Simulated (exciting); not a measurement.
# CsBr: the Br K edge from the Bethe–Salpeter equation

Aim: the Br K absorption edge of CsBr with the electron–hole interaction treated explicitly, and what each term of the kernel does.

Program: exciting sodium. Level of theory: X-ray absorption, core-level Bethe-Salpeter equation, exchange and statically screened direct term, Tamm-Dancoff, all-electron LAPW+lo PBE. Results are calculated unless marked as measured.

The database entry behind the starting cell differs from later determinations by our own check (0.1 to 0.3 % short, probably kX units), so it need not match the best structure at ambient conditions.

## Step 1: Set-up

The structure is cubic, space group Pm-3m (No. 221). The conventional cell has a = 4.286 Å, b = 4.286 Å, c = 4.286 Å, α = 90.00°, β = 90.00°, γ = 90.00°. Cs has 8 Br at 3.71 Å nearest. Nearest to Br lie 8 Cs at 3.71 Å. Farther neighbours and most contacts between anions are not listed.

Coordinates:

```xyz
2
Lattice="4.2860 0.0000 0.0000 0.0000 4.2860 0.0000 0.0000 0.0000 4.2860" Properties=species:S:1:pos:R:3 pbc="T T T"
Cs    0.0000    0.0000    0.0000
Br    2.1430    2.1430    2.1430
```

Differences between curves are given as r.m.s. difference over r.m.s. height.

## Step 2: Ground state

The species files are the program's own, with muffin-tin radii set in the input.

The input, input.xml:

```
<input>
  <title>CsBr</title>
  <structure speciespath="." autormt="false" epslat="1.0e-5">
    <crystal>
      <basevect>8.0993661687 0.0000000000 0.0000000000</basevect>
      <basevect>0.0000000000 8.0993661687 0.0000000000</basevect>
      <basevect>0.0000000000 0.0000000000 8.0993661687</basevect>
    </crystal>
    <species speciesfile="Cs.xml" rmt="2.464">
      <atom coord="0.0000000000 0.0000000000 0.0000000000"/>
    </species>
    <species speciesfile="Br.xml" rmt="2.300">
      <atom coord="0.5000000000 0.5000000000 0.5000000000"/>
    </species>
  </structure>
  <groundstate do="fromscratch" xctype="GGA_PBE" ngridk="3 3 3" rgkmax="7" gmaxvr="14" nempty="8" swidth="0.001" maxscl="100" epsengy="1e-5"/>
</input>
```

Launch:

```bash
> OMP_NUM_THREADS=1 mpirun -n 2 exciting
```

Numbers of over 12 decimals in the logs are rounded to 6 here.

The log of the run:

```text
EXCITING SODIUM started
********************************************************************************
* Ground-state run starting from atomic densities                              *
********************************************************************************
+ Starting initialization                                                      +
[... lattice and species ...]
 Spin treatment                             :    spin-unpolarised
 Number of Bravais lattice symmetries       :      48
[...]
+ Self-consistent loop stopped                                                 +
 STATE.OUT is written
********************************************************************************
* Groundstate module stopped                                                   *
********************************************************************************
 Total time spent (seconds)                 :        79.50
- CAUTION! Warnings have been written in file WARNING.OUT !                    -
| EXCITING SODIUM stopped                                                      =
[key lines of the parts left out:]
Total energy                               :    -10397.08303735
Fermi energy                               :         0.14685696
```

Wall time 81 s (2 MPI ranks of Intel Xeon at 2.50GHz (Skylake/Cascade Lake), shared host).

The warnings file holds hints only, no warning.

The mesh shows a gap of 4.54 eV. Core levels (Dirac, from the valence top):

```csv
atom,level,energy (eV)
Br,2s1/2,-1723.8
Br,2p1/2,-1551.4
Br,2p3/2,-1503.9
Br,3s1/2,-229.5
Br,3p1/2,-169.6
Br,3p3/2,-162.7
```

## Step 3: A richer basis for the empty states

Each species file gets more local orbitals, built from u and its energy derivative at 0.15 Ha and u at 0.9 Ha.

input.xml is that of step 2.

The input, SPECIES.xml, added lines:

```
<lo l="L">  <!-- L = 0, 1, 2, and 3 from Cs on -->
  <wf matchingOrder="0" trialEnergy="0.1500" searchE="false"/>
  <wf matchingOrder="1" trialEnergy="0.1500" searchE="false"/>
  <wf matchingOrder="0" trialEnergy="0.9000" searchE="false"/>
</lo>
```

Launch:

```bash
> OMP_NUM_THREADS=1 mpirun -n 2 exciting
```

The log of the run:

```text
EXCITING SODIUM started
********************************************************************************
* Ground-state run starting from atomic densities                              *
********************************************************************************
+ Starting initialization                                                      +
[... lattice and species ...]
 Spin treatment                             :    spin-unpolarised
 Number of Bravais lattice symmetries       :      48
[...]
+ Self-consistent loop stopped                                                 +
 STATE.OUT is written
********************************************************************************
* Groundstate module stopped                                                   *
********************************************************************************
 Total time spent (seconds)                 :        71.34
- CAUTION! Warnings have been written in file WARNING.OUT !                    -
| EXCITING SODIUM stopped                                                      =
[key lines of the parts left out:]
Total energy                               :    -10397.08348994
Fermi energy                               :         0.14709157
```

Wall time 74 s (2 MPI ranks).

Against the first ground state the total energy moves by -6 meV an atom and the gap by -0.01 eV.

## Step 4: Screening, kernels and BSE for Br atom 2

The absorber has 8 Cs at 3.71 Å (cubic, site symmetry m-3m).

input.xml: that of step 3 with these lines changed.

```diff
@@ -15,3 +15,20 @@
   </structure>
-  <groundstate do="fromscratch" xctype="GGA_PBE" ngridk="3 3 3" rgkmax="7" gmaxvr="14" nempty="8" swidth="0.001" maxscl="100" epsengy="1e-5"/>
+  <groundstate do="skip" xctype="GGA_PBE" ngridk="3 3 3" rgkmax="7" gmaxvr="14" nempty="8" swidth="0.001" maxscl="100" epsengy="1e-5"/>
+  <xs xstype="BSE" ngridk="4 4 4" ngridq="4 4 4" vkloff="0.097 0.273 0.493" rgkmax="7" nempty="44" gqmax="3" lmaxapwwf="5" lmaxemat="2" broad="0.04630" tevout="true">
+    <energywindow intv="488.678 490.295" points="439"/>
+    <screening screentype="full" nempty="67"/>
+    <BSE xas="true" xasspecies="2" xasatom="1" xasedge="K" bsetype="singlet" nstlxas="1 40"/>
+    <qpointset>
+      <qpoint>0 0 0</qpoint>
+    </qpointset>
+    <plan>
+      <doonly task="xsgeneigvec"/>
+      <doonly task="writepmatxs"/>
+      <doonly task="scrgeneigvec"/>
+      <doonly task="scrwritepmat"/>
+      <doonly task="screen"/>
+      <doonly task="scrcoulint"/>
+      <doonly task="exccoulint"/>
+    </plan>
+  </xs>
 </input>
```

The input, input.xml for the last start (plan only):

```
  <plan>
    <doonly task="bse"/>
  </plan>
```

Launch:

```bash
> OMP_NUM_THREADS=1 mpirun -n 2 exciting
> OMP_NUM_THREADS=2 exciting
```

The log of the run:

```text
| EXCITING SODIUM started for task xsgeneigvec ( 301)                          =
One-shot GS runs for BSE calculations
One-shot GS runs for k+qmt/2 grids
Info(xsgeneigvec): Generating eigenvectors for Q-point      1
Info(xsgeneigvec): Generation of eigenvectors finished
| EXCITING SODIUM started for task writepmatxs ( 320)                          =
Info(writepmatxs): Momentum matrix elements finished
| EXCITING SODIUM started for task scrgeneigvec ( 401)                         =
One-shot GS runs for BSE calculations
One-shot GS runs for k+qmt/2 grids
[...]
Info(setup_bse_block): Setting up RR part of hamiltonian
Info(setup_bse_block): Singlet spin state
Info(bse): Diagonalizing RR Hamiltonian (TDA)
Info(bse): Invoking Lapack routine ZHEEVR
      5120 eigen solutions found in the interval:
         i1=       1 i2=    5120
Info(bse): Writing excition energies and oscillator strengths to text file.
Info(makespectrum_dist): Making spectrum using formula for coupling with time reversed AR basis.
Info(makespectrum_dist): Using formalism for vanishing momentum transfer.
Info(writederived): Writing quantities derived from the macroscopic dielectric function.
Info(bselauncher): Spectrum finished for iqmt=  1
Info(bselauncher): All done for BSE type singlet
```

Run time: 1.5 h. Hardware: 2 MPI ranks.

Wall time by task: xsgeneigvec 18 s, writepmatxs 34 s, scrgeneigvec 11 s, scrwritepmat 7.2 s, screen 7.2 min, scrcoulint 28 min, exccoulint 49 min, bse 4.6 min.

The Br K spectrum of Br atom 2 (energy from the Kohn–Sham onset, core level to the lowest empty state found on the meshes used, 13309.61 eV; the ground-state mesh sets it, and the shifted mesh has its lowest transition 0.48 eV above it; Im ε scaled to the maximum of the singlet run; cut below the end of the band set):

```csv
E (eV),Im ε
-9.5,0.03
-9.0,0.03
-8.5,0.03
-8.0,0.03
-7.5,0.04
-7.0,0.04
-6.5,0.05
-6.0,0.05
-5.5,0.06
-5.0,0.07
-4.5,0.08
-4.0,0.10
-3.5,0.12
-3.0,0.15
-2.5,0.19
-2.0,0.24
-1.5,0.33
-1.0,0.47
-0.5,0.66
0.0,0.86
0.5,0.98
1.0,1.00
1.5,0.96
2.0,0.87
2.5,0.75
3.0,0.63
3.5,0.54
4.0,0.46
4.5,0.42
5.0,0.41
5.5,0.42
6.0,0.45
6.5,0.46
7.0,0.44
7.5,0.42
8.0,0.40
8.5,0.38
9.0,0.36
9.5,0.33
10.0,0.31
10.5,0.30
11.0,0.31
11.5,0.35
12.0,0.40
12.5,0.44
13.0,0.46
13.5,0.49
14.0,0.52
14.5,0.54
15.0,0.54
15.5,0.54
16.0,0.52
16.5,0.50
17.0,0.46
17.5,0.42
18.0,0.39
18.5,0.37
19.0,0.35
19.5,0.34
20.0,0.31
20.5,0.29
21.0,0.26
21.5,0.24
22.0,0.22
22.5,0.21
```

Maxima (height): 0.8 eV (1.00), 6.4 eV (0.46) and 15.1 eV (0.54).

The Hamiltonian has 5120 rows. The lowest groups of eigenvalues and the brightest ones, on the scale above (the program counts from the shifted mesh's onset, 0.48 eV higher). Core spinors bring spin-forbidden partners, so dark means forbidden by spin or by symmetry, and the shifted mesh splits states that symmetry would keep together:

```csv
energy (eV),states within 10 meV,relative strength
-1.052,2,6.2e-4
-0.467,2,0.0050
-0.364,2,0.0061
-0.197,2,0.32
-0.112,4,0.16
-0.094,2,0.012
0.064,2,0.33
0.139,2,0.69
0.227,2,1.00
0.301,2,0.28
1.709,4,0.28
16.447,2,0.28
```

## Step 5: Independent particles

input.xml: that of step 4 with these lines changed.

```diff
@@ -19,3 +19,3 @@
     <screening screentype="full" nempty="67"/>
-    <BSE xas="true" xasspecies="2" xasatom="1" xasedge="K" bsetype="singlet" nstlxas="1 40"/>
+    <BSE xas="true" xasspecies="2" xasatom="1" xasedge="K" bsetype="IP" nstlxas="1 40"/>
     <qpointset>
@@ -24,9 +24,3 @@
     <plan>
-      <doonly task="xsgeneigvec"/>
-      <doonly task="writepmatxs"/>
-      <doonly task="scrgeneigvec"/>
-      <doonly task="scrwritepmat"/>
-      <doonly task="screen"/>
-      <doonly task="scrcoulint"/>
-      <doonly task="exccoulint"/>
+      <doonly task="bse"/>
     </plan>
```

Launch:

```bash
> OMP_NUM_THREADS=2 exciting
```

The log of the run:

```text
| EXCITING SODIUM started for task bse ( 445)                                  =
Info(bselauncher): Init time:    2.878541
Info(bselauncher): Setting up and diagonalizing BSE Hamiltonian.
Info(bselauncher): Using momentum transfer vectors from list :   1 to  1
Info(bselauncher): Distributing qmt-points over   1 processes.
Info(bselauncher): BSE type: IP
Info(bselauncher): Momentum transfer list index: iqmt=  1
Info(bselauncher): Momentum transfer: vqmtl=   0.000   0.000   0.000
Info(bse): Inspecting occupations...
Info(setranges_modxs): Number of non-reduced k-points:       64
[...]
highest unoccupied state:  58
  Opening gap with a scissor of:      0.000/H      0.000/eV
Info(select_transitions): Number of participating transitions:    5120
Info(bse): Selecting transitions...
Info(bse):bsegap (eV): 13310.095938
Info(bse): IP requested, nothing much to do
Info(bse): Writing excition energies and oscillator strengths to text file.
Info(makespectrum_dist): Making spectrum using formula for coupling with time reversed AR basis.
Info(makespectrum_dist): Using formalism for vanishing momentum transfer.
Info(writederived): Writing quantities derived from the macroscopic dielectric function.
Info(bselauncher): Spectrum finished for iqmt=  1
Info(bselauncher): All done for BSE type IP
```

Run time: 4.5 s. Hardware: 2 threads.

Maxima (height): 3.9 eV (0.67), 7.8 eV (0.46) and 18.0 eV (0.64). The spectrum differs from the singlet run by 56 % r.m.s. Moving the earlier curve by +3.0 eV leaves 27 %. The highest maximum lies at 3.9 eV (0.67), against 0.8 eV (1.00).

## Step 6: Exchange alone

input.xml: that of step 5 with these lines changed.

```diff
@@ -19,3 +19,3 @@
     <screening screentype="full" nempty="67"/>
-    <BSE xas="true" xasspecies="2" xasatom="1" xasedge="K" bsetype="IP" nstlxas="1 40"/>
+    <BSE xas="true" xasspecies="2" xasatom="1" xasedge="K" bsetype="RPA" nstlxas="1 40"/>
     <qpointset>
```

Launch:

```bash
> OMP_NUM_THREADS=2 exciting
```

The log of the run:

```text
| EXCITING SODIUM started for task bse ( 445)                                  =
Info(bselauncher): Init time:    4.185293
Info(bselauncher): Setting up and diagonalizing BSE Hamiltonian.
Info(bselauncher): Using momentum transfer vectors from list :   1 to  1
Info(bselauncher): Distributing qmt-points over   1 processes.
Info(bselauncher): BSE type: RPA
Info(bselauncher): Momentum transfer list index: iqmt=  1
Info(bselauncher): Momentum transfer: vqmtl=   0.000   0.000   0.000
Info(bse): Inspecting occupations...
Info(setranges_modxs): Number of non-reduced k-points:       64
[...]
Info(setup_bse_block): Setting up RR part of hamiltonian
Info(setup_bse_block): Using RPA approximation
Info(bse): Diagonalizing RR Hamiltonian (TDA)
Info(bse): Invoking Lapack routine ZHEEVR
      5120 eigen solutions found in the interval:
         i1=       1 i2=    5120
Info(bse): Writing excition energies and oscillator strengths to text file.
Info(makespectrum_dist): Making spectrum using formula for coupling with time reversed AR basis.
Info(makespectrum_dist): Using formalism for vanishing momentum transfer.
Info(writederived): Writing quantities derived from the macroscopic dielectric function.
Info(bselauncher): Spectrum finished for iqmt=  1
Info(bselauncher): All done for BSE type RPA
```

Run time: 6 min. Hardware: 2 threads.

Maxima (height): 3.9 eV (0.67), 7.8 eV (0.46) and 18.0 eV (0.64). The spectrum is that of the independent-particle run within 1 %.

(Continued in part 2 of 2.)

[Banner, clock and machine lines of the logs are left out without a mark of their own.]

[Logs are printed without paths, hosts, clocks, repeated set-up lines and the standing remarks that a program may print on its own settings, such as how far it seeks lower states.]

[Hosts, paths, dates, database ids (printed as entryN), source tags and the programs' standing remarks are cut or masked in the printed files.]
